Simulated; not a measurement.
## Cu_i (void) (+2) in a 72-atom cell of GaN (P6_3mc)

Wanted: the geometry of Cu_i (void) at charge +2 in GaN (P6_3mc), and the states that it brings. We take a cell of 72 host atoms with 1 Cu put in.

Calculated with an electronic-structure code; plane-wave PAW DFT, r2SCAN; relaxation and single points of a defect supercell at fixed charge in a uniform background.

**1. The starting structure**

The cell holds 73 atoms: 36 Ga, 36 N and 1 Cu. Its edges and angles: a = 9.550 Å, b = 9.550 Å, c = 10.368 Å, α = 90.0°, β = 90.0°, γ = 120.0°. It derives from GaN (space group P6_3mc). Nearest the centre at fractional (0.667, 0.667, 0.094): Cu73 at 0.00 Å, N68 at 2.08 Å, Ga70 at 2.08 Å, N60 at 2.08 Å, Ga62 at 2.08 Å, N36 at 2.08 Å, Ga38 at 2.08 Å, N71 at 2.45 Å. The cell carries charge +2.

Structure file:

```xyz
73
Lattice="9.5498 0.0000 0.0000 -4.7749 8.2704 0.0000 0.0000 0.0000 10.3677" Properties=species:S:1:pos:R:3 pbc="T T T"
Ga    1.5916    0.9189    2.5873
Ga    0.0000    1.8379    5.1792
N     1.5916    0.9189    4.5405
N     0.0000    1.8379    1.9486
Ga    1.5916    0.9189    7.7711
Ga    0.0000    1.8379   10.3630
N     1.5916    0.9189    9.7243
N     0.0000    1.8379    7.1324
Ga    0.0000    3.6757    2.5873
Ga   -1.5916    4.5947    5.1792
N     0.0000    3.6757    4.5405
N    -1.5916    4.5947    1.9486
Ga    0.0000    3.6757    7.7711
Ga   -1.5916    4.5947   10.3630
N     0.0000    3.6757    9.7243
N    -1.5916    4.5947    7.1324
Ga   -1.5916    6.4325    2.5873
Ga   -3.1833    7.3515    5.1792
N    -1.5916    6.4325    4.5405
N    -3.1833    7.3515    1.9486
Ga   -1.5916    6.4325    7.7711
Ga   -3.1833    7.3515   10.3630
N    -1.5916    6.4325    9.7243
N    -3.1833    7.3515    7.1324
Ga    4.7749    0.9189    2.5873
Ga    3.1833    1.8379    5.1792
N     4.7749    0.9189    4.5405
N     3.1833    1.8379    1.9486
Ga    4.7749    0.9189    7.7711
Ga    3.1833    1.8379   10.3630
N     4.7749    0.9189    9.7243
N     3.1833    1.8379    7.1324
Ga    3.1833    3.6757    2.5873
Ga    1.5916    4.5947    5.1792
N     3.1833    3.6757    4.5405
N     1.5916    4.5947    1.9486
Ga    3.1833    3.6757    7.7711
Ga    1.5916    4.5947   10.3630
N     3.1833    3.6757    9.7243
N     1.5916    4.5947    7.1324
Ga    1.5916    6.4325    2.5873
Ga    0.0000    7.3515    5.1792
N     1.5916    6.4325    4.5405
N     0.0000    7.3515    1.9486
Ga    1.5916    6.4325    7.7711
Ga    0.0000    7.3515   10.3630
N     1.5916    6.4325    9.7243
N     0.0000    7.3515    7.1324
Ga    7.9582    0.9189    2.5873
Ga    6.3665    1.8379    5.1792
N     7.9582    0.9189    4.5405
N     6.3665    1.8379    1.9486
Ga    7.9582    0.9189    7.7711
Ga    6.3665    1.8379   10.3630
N     7.9582    0.9189    9.7243
N     6.3665    1.8379    7.1324
Ga    6.3665    3.6757    2.5873
Ga    4.7749    4.5947    5.1792
N     6.3665    3.6757    4.5405
N     4.7749    4.5947    1.9486
Ga    6.3665    3.6757    7.7711
Ga    4.7749    4.5947   10.3630
N     6.3665    3.6757    9.7243
N     4.7749    4.5947    7.1324
Ga    4.7749    6.4325    2.5873
Ga    3.1833    7.3515    5.1792
N     4.7749    6.4325    4.5405
N     3.1833    7.3515    1.9486
Ga    4.7749    6.4325    7.7711
Ga    3.1833    7.3515   10.3630
N     4.7749    6.4325    9.7243
N     3.1833    7.3515    7.1324
Cu    3.1833    5.5136    0.9720
```

The host's dielectric constants go in as inputs: (5.83, 5.83, 6.02) for the electrons alone, (10.10, 10.10, 11.19) with the ions, computed on the host (DFPT, PBEsol, on the r2SCAN cell), and a cell off the functional's own equilibrium shifts the ionic part.

The cell's shortest repeat is 9.5 Å.

Spin is on, and the cell's moment is fixed at 1 μB.

**2. Geometry, r2SCAN**

Random displacements of about 0.05 Å break the site symmetry at the start, so that the relaxation can reach a distorted minimum if there is one. Forces are taken at one point at (¼, ¼, ¼). The cell holds 2 electrons fewer than the neutral one, with a uniform background that keeps it neutral on the whole. The electron count is odd, so at least one spin is unpaired; this run locks the moment at 1 μB.

qp2_M1.relax/input.yaml

```yaml
crystal:
  lattice:
    - [9.54981763, 0.0, 0.0]
    - [-4.77490882, 8.27038467, 0.0]
    - [0.0, 0.0, 10.36766323]
  atoms:
    - { symbol: Ga, position: [0.22222222, 0.11111111, 0.24955312] }
    - { symbol: Ga, position: [0.11111111, 0.22222222, 0.49955312] }
    - { symbol: "N", position: [0.22222222, 0.11111111, 0.43794688] }
    - { symbol: "N", position: [0.11111111, 0.22222222, 0.18794688] }
    - { symbol: Ga, position: [0.22222222, 0.11111111, 0.74955312] }
    - { symbol: Ga, position: [0.11111111, 0.22222222, 0.99955312] }
    - { symbol: "N", position: [0.22222222, 0.11111111, 0.93794688] }
    - { symbol: "N", position: [0.11111111, 0.22222222, 0.68794688] }
    - { symbol: Ga, position: [0.22222222, 0.44444444, 0.24955312] }
    - { symbol: Ga, position: [0.11111111, 0.55555556, 0.49955312] }
    - { symbol: "N", position: [0.22222222, 0.44444444, 0.43794688] }
    - { symbol: "N", position: [0.11111111, 0.55555556, 0.18794688] }
    - { symbol: Ga, position: [0.22222222, 0.44444444, 0.74955312] }
    - { symbol: Ga, position: [0.11111111, 0.55555556, 0.99955312] }
    - { symbol: "N", position: [0.22222222, 0.44444444, 0.93794688] }
    - { symbol: "N", position: [0.11111111, 0.55555556, 0.68794688] }
    - { symbol: Ga, position: [0.22222222, 0.77777778, 0.24955312] }
    - { symbol: Ga, position: [0.11111111, 0.88888889, 0.49955312] }
    - { symbol: "N", position: [0.22222222, 0.77777778, 0.43794688] }
    - { symbol: "N", position: [0.11111111, 0.88888889, 0.18794688] }
    - { symbol: Ga, position: [0.22222222, 0.77777778, 0.74955312] }
    - { symbol: Ga, position: [0.11111111, 0.88888889, 0.99955312] }
    - { symbol: "N", position: [0.22222222, 0.77777778, 0.93794688] }
    - { symbol: "N", position: [0.11111111, 0.88888889, 0.68794688] }
    - { symbol: Ga, position: [0.55555556, 0.11111111, 0.24955312] }
    - { symbol: Ga, position: [0.44444444, 0.22222222, 0.49955312] }
    - { symbol: "N", position: [0.55555556, 0.11111111, 0.43794688] }
    - { symbol: "N", position: [0.44444444, 0.22222222, 0.18794688] }
    - { symbol: Ga, position: [0.55555556, 0.11111111, 0.74955312] }
    - { symbol: Ga, position: [0.44444444, 0.22222222, 0.99955312] }
    - { symbol: "N", position: [0.55555556, 0.11111111, 0.93794688] }
    - { symbol: "N", position: [0.44444444, 0.22222222, 0.68794688] }
    - { symbol: Ga, position: [0.55555556, 0.44444444, 0.24955312] }
    - { symbol: Ga, position: [0.44444444, 0.55555556, 0.49955312] }
    - { symbol: "N", position: [0.55555556, 0.44444444, 0.43794688] }
    - { symbol: "N", position: [0.44444444, 0.55555556, 0.18794688] }
    - { symbol: Ga, position: [0.55555556, 0.44444444, 0.74955312] }
    - { symbol: Ga, position: [0.44444444, 0.55555556, 0.99955312] }
    - { symbol: "N", position: [0.55555556, 0.44444444, 0.93794688] }
    - { symbol: "N", position: [0.44444444, 0.55555556, 0.68794688] }
    - { symbol: Ga, position: [0.55555556, 0.77777778, 0.24955312] }
    - { symbol: Ga, position: [0.44444444, 0.88888889, 0.49955312] }
    - { symbol: "N", position: [0.55555556, 0.77777778, 0.43794688] }
    - { symbol: "N", position: [0.44444444, 0.88888889, 0.18794688] }
    - { symbol: Ga, position: [0.55555556, 0.77777778, 0.74955312] }
    - { symbol: Ga, position: [0.44444444, 0.88888889, 0.99955312] }
    - { symbol: "N", position: [0.55555556, 0.77777778, 0.93794688] }
    - { symbol: "N", position: [0.44444444, 0.88888889, 0.68794688] }
    - { symbol: Ga, position: [0.88888889, 0.11111111, 0.24955312] }
    - { symbol: Ga, position: [0.77777778, 0.22222222, 0.49955312] }
    - { symbol: "N", position: [0.88888889, 0.11111111, 0.43794688] }
    - { symbol: "N", position: [0.77777778, 0.22222222, 0.18794688] }
    - { symbol: Ga, position: [0.88888889, 0.11111111, 0.74955312] }
    - { symbol: Ga, position: [0.77777778, 0.22222222, 0.99955312] }
    - { symbol: "N", position: [0.88888889, 0.11111111, 0.93794688] }
    - { symbol: "N", position: [0.77777778, 0.22222222, 0.68794688] }
    - { symbol: Ga, position: [0.88888889, 0.44444444, 0.24955312] }
    - { symbol: Ga, position: [0.77777778, 0.55555556, 0.49955312] }
    - { symbol: "N", position: [0.88888889, 0.44444444, 0.43794688] }
    - { symbol: "N", position: [0.77777778, 0.55555556, 0.18794688] }
    - { symbol: Ga, position: [0.88888889, 0.44444444, 0.74955312] }
    - { symbol: Ga, position: [0.77777778, 0.55555556, 0.99955312] }
    - { symbol: "N", position: [0.88888889, 0.44444444, 0.93794688] }
    - { symbol: "N", position: [0.77777778, 0.55555556, 0.68794688] }
    - { symbol: Ga, position: [0.88888889, 0.77777778, 0.24955312] }
    - { symbol: Ga, position: [0.77777778, 0.88888889, 0.49955312] }
    - { symbol: "N", position: [0.88888889, 0.77777778, 0.43794688] }
    - { symbol: "N", position: [0.77777778, 0.88888889, 0.18794688] }
    - { symbol: Ga, position: [0.88888889, 0.77777778, 0.74955312] }
    - { symbol: Ga, position: [0.77777778, 0.88888889, 0.99955312] }
    - { symbol: "N", position: [0.88888889, 0.77777778, 0.93794688] }
    - { symbol: "N", position: [0.77777778, 0.88888889, 0.68794688] }
    - { symbol: Cu, position: [0.666667, 0.666667, 0.09375] }
  host:
    repeats: [3, 3, 2]
    atoms:
      - { symbol: Ga, position: [0.66666667, 0.33333333, 0.49910624] }
      - { symbol: Ga, position: [0.33333333, 0.66666667, 0.99910624] }
      - { symbol: "N", position: [0.66666667, 0.33333333, 0.87589376] }
      - { symbol: "N", position: [0.33333333, 0.66666667, 0.37589376] }
total_charge: 2
basis:
  ecutwfc: 500
  xc_grid: 2
hamiltonian:
  xc: r2scan
  pseudopotentials: { kind: paw, paw: { folder: soft_1 } }
kpoints:
  mp_grid: { grid: [1, 1, 1], shift: [0.25, 0.25, 0.25] }
magnetization:
  spin_polarized: true
  initial_magnetization: 1
  spin_locking: { lock_magnetization: hard }
scf:
  occupations: { method: fixed }
  max_iter: 60
output:
  forces: true
  charged_corrections:
    epsilon: [5.83, 5.83, 6.02]
    static_epsilon: [10.1, 10.1, 11.19]
    defect_position: [0.666667, 0.666667, 0.09375]
relax:
  f_tol: 0.02
  max_steps: 80
  random_displacement: { amplitude: 0.05, seed: 8203 }
checkpoint:
  write: "../qp2_M1.relax.run"
  compress: false
  write_wavefunctions: true
  write_every: 100000
```

Run with:

```sh
$ dft run input.yaml --threads 4 --pin off --max-ram 15073MiB --backend cpu --events-out ev --progress --plain --runs-dir out
```

Numbers of over 12 decimals in the logs are rounded to 6 here.

The log of the run:

```text
[... repeated set-up lines and file paths are left out, and long positions are rounded to six places ...]
Warning: This run holds its total moment fixed (magnetization.spin_locking.lock_magnetization: hard) and mixes its density by anderson or broyden (scf.mixing.algorithm, typed or taken by auto). [...]
Engine: dft, aarch64-unknown-linux-gnu
Pseudopotentials: kind: paw
Pseudopotential: Ga, paw, valence charge 13, recommended cutoff 500 eV (meta_gga), soft_1/Ga.paw
Pseudopotential: N, paw, valence charge 5, recommended cutoff 500 eV (meta_gga), soft_1/N.paw
Pseudopotential: Cu, paw, valence charge 19, recommended cutoff 500 eV (meta_gga), soft_1/Cu.paw
Functional definition: r2SCAN
  parameter k0 = 0.174
  parameter k1 = 0.065
  parameter a1 = 4.9479
  exchange = r2scan_x(k0 = k0, k1 = k1, a1 = a1)
  correlation = r2scan_c
Crystal: 73 atoms, lattice volume = 818.845 Å³
Basis set: ecut = 500 eV, 20899 PW (Γ), exchange–correlation on 144×144×160 points (8 copies of the dense FFT grid, shifted against one another)
Bands: 406, of which v1, the nominal top of the filled ones, is band 333 counted from 1 (332 counted from 0)
Symmetry: 1 space group operations
k-points: 1
Non-local potential: Ga, projectors of the file, l = 0: 2, l = 1: 2, l = 2: 3, l = 3: 1
Non-local potential: N, projectors of the file, l = 0: 2, l = 1: 2, l = 2: 1
Non-local potential: Cu, projectors of the file, l = 0: 3, l = 1: 2, l = 2: 3, l = 3: 1
PAW form: soft (Blöchl's): semilocal exchange-correlation on the pseudo side does not see the compensation charge
PAW frozen core: Ga, regenerated for the run's functional (the file was generated under x = pbe(κ = 0.804, μ = 0.219515), c = pbe(β = 0.066725))
PAW frozen core: N, regenerated for the run's functional (the file was generated under x = pbe(κ = 0.804, μ = 0.219515), c = pbe(β = 0.066725))
PAW frozen core: Cu, regenerated for the run's functional (the file was generated under x = pbe(κ = 0.804, μ = 0.219515), c = pbe(β = 0.066725))
PAW one-centre angular grid: Ga, 590 points (default); XC on 160 Gauss nodes
PAW one-centre angular grid: N, 302 points (default); XC on 160 Gauss nodes
PAW one-centre angular grid: Cu, 590 points (default); XC on 160 Gauss nodes
Initial density: superposition of atomic densities (chi_scale 0.1, normalization cell, long waves kept (reshape's long-wave potential 0.20 eV rms))
Starting moments: Σ|m| = 1 μB on 73 of 73 sites
Initial wavefunctions: pseudopotential atomic-orbital guess
Functional: x = r2scan, c = r2scan; τ floored in thin density (d = 2e-4 eV/Å³)
SCF iter   1: F=—  HF=-157016.642123 eV  |F-HF|=—  |Δ(HF+E_count)|=         —  Δρ=6.17e-2 (↑6.11e-2 ↓6.17e-2)  dr2=9.22e1  dr2_τ=2.43e0  dr2_m=4.00e-2  M=1.000 μB ∫|m|=1.039 μB  β_m=1.20  ethr=3.10e-3  ⟨swp⟩=5.0  Hψ=2144  notcnv=0  defer=142
preconditioner: auto → Resta (q_TF=auto, 2.635 Å⁻¹)  ε∞=4.4  [insulator: Δε(μ)=0.042 eV  Ē_g=17.964 eV  n_scr=242 (ndim 8)  ℏωp=33.3 eV  f_vac=0.000  ε∞_Penn≈4.4]
spin=Collinear: Resta preconditioning applied to the charge; magnetization (m = ρ↑ − ρ↓) channel mixes plain (no charge-response kernel on spin).
SCF iter   2: F=—  HF=-157000.189389 eV  |F-HF|=—  |Δ(HF+E_count)|=    1.65e1  Δρ=3.94e-2 (↑3.94e-2 ↓3.89e-2)  dr2=3.42e1  dr2_τ=1.23e-1  dr2_m=1.34e-3  M=1.000 μB ∫|m|=1.217 μB  β_m=1.20  ethr=3.10e-3  ⟨swp⟩=2.0  Hψ=1524  notcnv=0  defer=139  κ⁻¹=1.0e0(r=1)
SCF iter   3: F=—  HF=-156996.590866 eV  |F-HF|=—  |Δ(HF+E_count)|=    3.60e0  Δρ=1.71e-2 (↑1.66e-2 ↓1.71e-2)  dr2=5.30e0  dr2_τ=3.02e-2  dr2_m=2.13e-3  M=1.000 μB ∫|m|=1.280 μB  β_m=1.20  ethr=3.10e-3  ⟨swp⟩=2.0  Hψ=1330  notcnv=0  defer=143  κ⁻¹=7.6e-2(r=2)
SCF iter   4: F=—  HF=-156996.275935 eV  |F-HF|=—  |Δ(HF+E_count)|=   3.15e-1  Δρ=9.09e-3 (↑9.09e-3 ↓9.01e-3)  dr2=1.61e0  dr2_τ=1.49e-2  dr2_m=1.23e-3  M=1.000 μB ∫|m|=1.241 μB  β_m=1.20  ethr=7.98e-4  ⟨swp⟩=2.0  Hψ=901  notcnv=0  defer=138  κ⁻¹=1.0e-2(r=3)
SCF iter   5: F=—  HF=-156996.168415 eV  |F-HF|=—  |Δ(HF+E_count)|=   1.08e-1  Δρ=2.74e-3 (↑2.74e-3 ↓2.42e-3)  dr2=1.19e-1  dr2_τ=7.31e-4  dr2_m=1.24e-3  M=1.000 μB ∫|m|=1.214 μB  β_m=1.20  ethr=2.41e-4  ⟨swp⟩=3.0  Hψ=1343  notcnv=0  defer=143  κ⁻¹=3.8e-4(r=4)
SCF iter   6: F=—  HF=-156996.216711 eV  |F-HF|=—  |Δ(HF+E_count)|=   4.83e-2  Δρ=1.94e-3 (↑1.72e-3 ↓1.94e-3)  dr2=5.20e-2  dr2_τ=2.61e-4  dr2_m=2.87e-4  M=1.000 μB ∫|m|=1.229 μB  β_m=1.20  ethr=1.79e-5  ⟨swp⟩=2.5  Hψ=1347  notcnv=0  defer=143  κ⁻¹=3.0e-4(r=5)
SCF iter   7: F=—  HF=-156996.241396 eV  |F-HF|=—  |Δ(HF+E_count)|=   2.47e-2  Δρ=9.74e-4 (↑9.74e-4 ↓9.21e-4)  dr2=1.38e-2  dr2_τ=8.44e-5  dr2_m=4.99e-4  M=1.000 μB ∫|m|=1.240 μB  β_m=1.20  ethr=7.82e-6  ⟨swp⟩=2.0  Hψ=1346  notcnv=0  defer=143  κ⁻¹=2.1e-4(r=6)
SCF iter   8: F=—  HF=-156996.245397 eV  |F-HF|=—  |Δ(HF+E_count)|=   4.00e-3  Δρ=6.00e-4 (↑2.74e-4 ↓6.00e-4)  dr2=4.70e-3  dr2_τ=2.12e-5  dr2_m=3.70e-4  M=1.000 μB ∫|m|=1.237 μB  β_m=1.20  ethr=2.07e-6  ⟨swp⟩=2.0  Hψ=1346  notcnv=0  defer=143  κ⁻¹=1.3e-4(r=7)
SCF iter   9: F=—  HF=-156996.246199 eV  |F-HF|=—  |Δ(HF+E_count)|=   8.02e-4  Δρ=2.79e-4 (↑1.92e-4 ↓2.79e-4)  dr2=1.38e-3  dr2_τ=6.78e-6  dr2_m=2.95e-5  M=1.000 μB ∫|m|=1.233 μB  β_m=1.20  ethr=7.07e-7  ⟨swp⟩=1.0  Hψ=812  notcnv=0  defer=134  κ⁻¹=1.3e-5(r=8)
[...]
relax step  11: F+E_penalty+E_count = -156999.66984584 eV  Δ(F+E_penalty+E_count) = -3.988e-4 eV  max|allowed force component| = 1.690e-2 eV/Å  Δτ_max = 0.0187 Å  (10 SCF iters, accepted)
NSCF: frozen V_eff on 1 k-points
the band table was solved once a step of the walk had ended and its energy, with any forces and stress, was formed, with the checks that follow a solve (3001 applications of the Hamiltonian). They found nothing against the state; [...]
iter 1 solved again at ethr=2.39e-12 eV; its pass at ethr=3.10e-3 eV (dr2=1.59e-8 eV) is discarded
SCF iter   1: F=—  HF=-156999.669846 eV  |F-HF|=—  |Δ(HF+E_count)|=         —  Δρ=9.87e-7 (↑9.87e-7 ↓9.13e-7)  dr2=1.59e-8  dr2_τ=1.61e-10  dr2_m=5.29e-10  M=1.000 μB ∫|m|=1.181 μB  β_m=1.20  ethr=2.39e-12  ⟨swp⟩=2.0  Hψ=2869  notcnv=0
SCF iter   2: F=-156999.669846 eV  HF=-156999.669846 eV  |F-HF|=1.32e-8  |Δ(HF+E_count)|=   1.37e-8  Δρ=7.24e-7 (↑7.20e-7 ↓7.24e-7)  dr2=1.06e-8  dr2_τ=6.95e-11  dr2_m=4.56e-11  M=1.000 μB ∫|m|=1.181 μB  ethr=2.38e-12  ⟨swp⟩=3.0  Hψ=1487  notcnv=0
SCF 12 converged in 2 iterations: F = -156999.669846 eV  dr2 = 1.06e-8
NSCF: frozen V_eff on 1 k-points
the band table was solved once a step of the walk had ended and its energy, with any forces and stress, was formed, with the checks that follow a solve (2281 applications of the Hamiltonian). They found nothing against the state; [...]
SCF converged after 2 iterations
Stability not checked: this state was not tested for a lower state beside it, because the mixer in use, unlike msr1, does not test its closes by its own steps (another_mixer; see scf.mixing.algorithm and scf.lower_state_search)
Magnetization: 1.0000 μB (333.0000 up, 332.0000 down)
Absolute magnetization: 1.1804 μB (∫|ρ↑−ρ↓|, with the PAW one-centre terms)
Spin contamination: 0.0026 ħ² per cell (⟨S²⟩ above its minimum at these occupations)
Per-site moments (μB) at R_I (Å): [(0.000175989, 0.799370), (0.000264456, 0.800624), (0.00456904, 0.800624), [... 70 left out ...]
Free energy (F): -156999.669846 eV
Harris-Foulkes:  -156999.669846 eV  (|F-HF|=1.32e-8)
Internal energy: -156999.669846 eV  (E = F + TS)
E sigma→0 (E₀):  -156999.669846 eV
Fermi energy:    9.441343 (↑ 9.431206, ↓ 9.441343) eV
--- Per-component energies (eV) ---
  E_band       = -903.603647
  E_kinetic    = 8896.983272
  E_local      = -57080.597319  (includes V_loc(G=0)·N_el)
  E_nonlocal   = -1006.136765
  E_hartree    = 35089.593973
  E_xc         = -4217.696367
  E_vxc        = -5109.042186  (∫ρ·V_xc dr)
  E_paw        = -78922.553574  (= ΣΔE_a)
  E_vpaw       = -17062.833344  (= ΣTr[D̂ρ^β])
  E_aug_tail   = 0.001384  (compensation charges beyond the density's cutoff)
  E_vtau       = 278.831825  (kinetic-family band-sum trace: ∫τ·v_τ [+ j·A + Jᵃ·Aᵃ] dr)
  E_ewald      = -59734.388658
  E_core_change = -24.875792  (= ΣΔE_core)
  E_smearing   = -0.000000  (= −TS)
  E_closure    = 0.000000  (closes the sum)
  E_deformation_potential = 36.829390  (in the stress; not in F)
  Σ components = -156999.669846   (vs F -156999.669846, Δ=0.00e0)
--- Forces (eV/Å), atoms counted from 1 ---
  atom   1  Ga    -0.00219928     0.00036707    -0.00055484
  atom   2  Ga    -0.00080915    -0.00048998    -0.00117432
  [... 33 atoms left out ...]
  atom  36  N      0.00268380     0.01303537    -0.01021048
  [... 1 atom left out ...]
  atom  38  Ga    -0.00024554     0.00539512     0.00643407
  [... 2 atoms left out ...]
  atom  41  Ga     0.00291247    -0.00250930    -0.00675061
  [... 18 atoms left out ...]
  atom  60  N      0.01032844    -0.00667285     0.00064546
  [... 1 atom left out ...]
  atom  62  Ga     0.00063317     0.00046788    -0.00236669
  [... 2 atoms left out ...]
  atom  65  Ga     0.00073024    -0.00421033     0.00319232
  [... 2 atoms left out ...]
  atom  68  N     -0.00633477    -0.00602566    -0.01307252
  [... 1 atom left out ...]
  atom  70  Ga    -0.00354273    -0.00424733     0.01150068
  atom  71  N     -0.00359442    -0.00148045     0.00219678
  [... 1 atom left out ...]
  atom  73  Cu    -0.01693498     0.01031733    -0.00101079
  max |Σ_I F_I| component: 3.06e-3 eV/Å
--- Charged-cell corrections in eV (Makov–Payne, q = +2.000 e, ε = [10.100, 10.100, 11.190]) ---
  F (periodic)     = -156999.669846  (uncorrected; the corrections below are reported, never added to it)
  E_corr1          = +0.839508  (monopole, q²α_M/2ε̄L, of the cell on which ε is isotropic)
  F Makov-Payne    = -156998.830338  (F + E_corr1; no measured alignment; for a localised charge, not one spread in a band: unchecked)
  no potential alignment in this run, which stands beside a crystal: run the host's input off dft write-host-input, and read the two finished runs by dft place-levels (neither reads a slab, a wire or a sheet, whose cell leaves a vacuum)
--- Band table (eV) ---
  k-point 0 ↑: bands = ["-107.0905", "-63.2878", "-62.9573", "-62.5720", [... 398 left out ...] "18.8205", "18.9230", "19.0838", "19.1966"]
  k-point 0 ↓: bands = ["-106.5259", "-62.4791", "-62.3679", "-62.3270", [... 398 left out ...] "18.8345", "18.9326", "19.0909", "19.2060"]
--- Relaxed structure (11 steps of the walk, 11 accepted, 0 SCFs on fresh bases) ---
  F+E_penalty+E_count = -156999.66984584 eV   max|allowed force component| = 1.690e-2 eV/Å
  atoms:
    - { symbol: Ga, position: [0.222938, 0.110963, 0.249916] }
    - { symbol: Ga, position: [0.111678, 0.222173, 0.498494] }
    [... 33 atoms left out ...]
    - { symbol: N, position: [0.442127, 0.553008, 0.187540] }
    [... 1 atom left out ...]
    - { symbol: Ga, position: [0.432351, 0.548323, 0.987000] }
    [... 2 atoms left out ...]
    - { symbol: Ga, position: [0.549095, 0.784470, 0.259239] }
    [... 18 atoms left out ...]
    - { symbol: N, position: [0.777018, 0.556495, 0.187528] }
    [... 1 atom left out ...]
    - { symbol: Ga, position: [0.783001, 0.550544, 0.986724] }
    [... 2 atoms left out ...]
    - { symbol: Ga, position: [0.905368, 0.785518, 0.259480] }
    [... 2 atoms left out ...]
    - { symbol: N, position: [0.780586, 0.891615, 0.187364] }
    [... 1 atom left out ...]
    - { symbol: Ga, position: [0.785409, 0.901410, 0.986703] }
    - { symbol: N, position: [0.890623, 0.778858, 0.936279] }
    [... 1 atom left out ...]
    - { symbol: Cu, position: [0.666623, 0.668034, 0.121331] }
```

It took 13 min on 4 threads of Arm Neoverse V2, shared host; peak memory 5.1 GiB; 51 min of CPU time.

[end of part 1 of 2]

[Logs are printed without paths, hosts, clocks, repeated set-up lines and the standing remarks that a program may print on its own settings, such as how far it seeks lower states.]

[Hosts, paths, dates, database ids (printed as entryN), source tags and the programs' standing remarks are cut or masked in the printed files.]

[A defect's name tells the site on which it was built; relaxed atoms can leave that site.]

[For some hosts the program warned that the k-mesh of the response run may be too coarse for force constants and the static dielectric constant; such warnings are not shown here.]
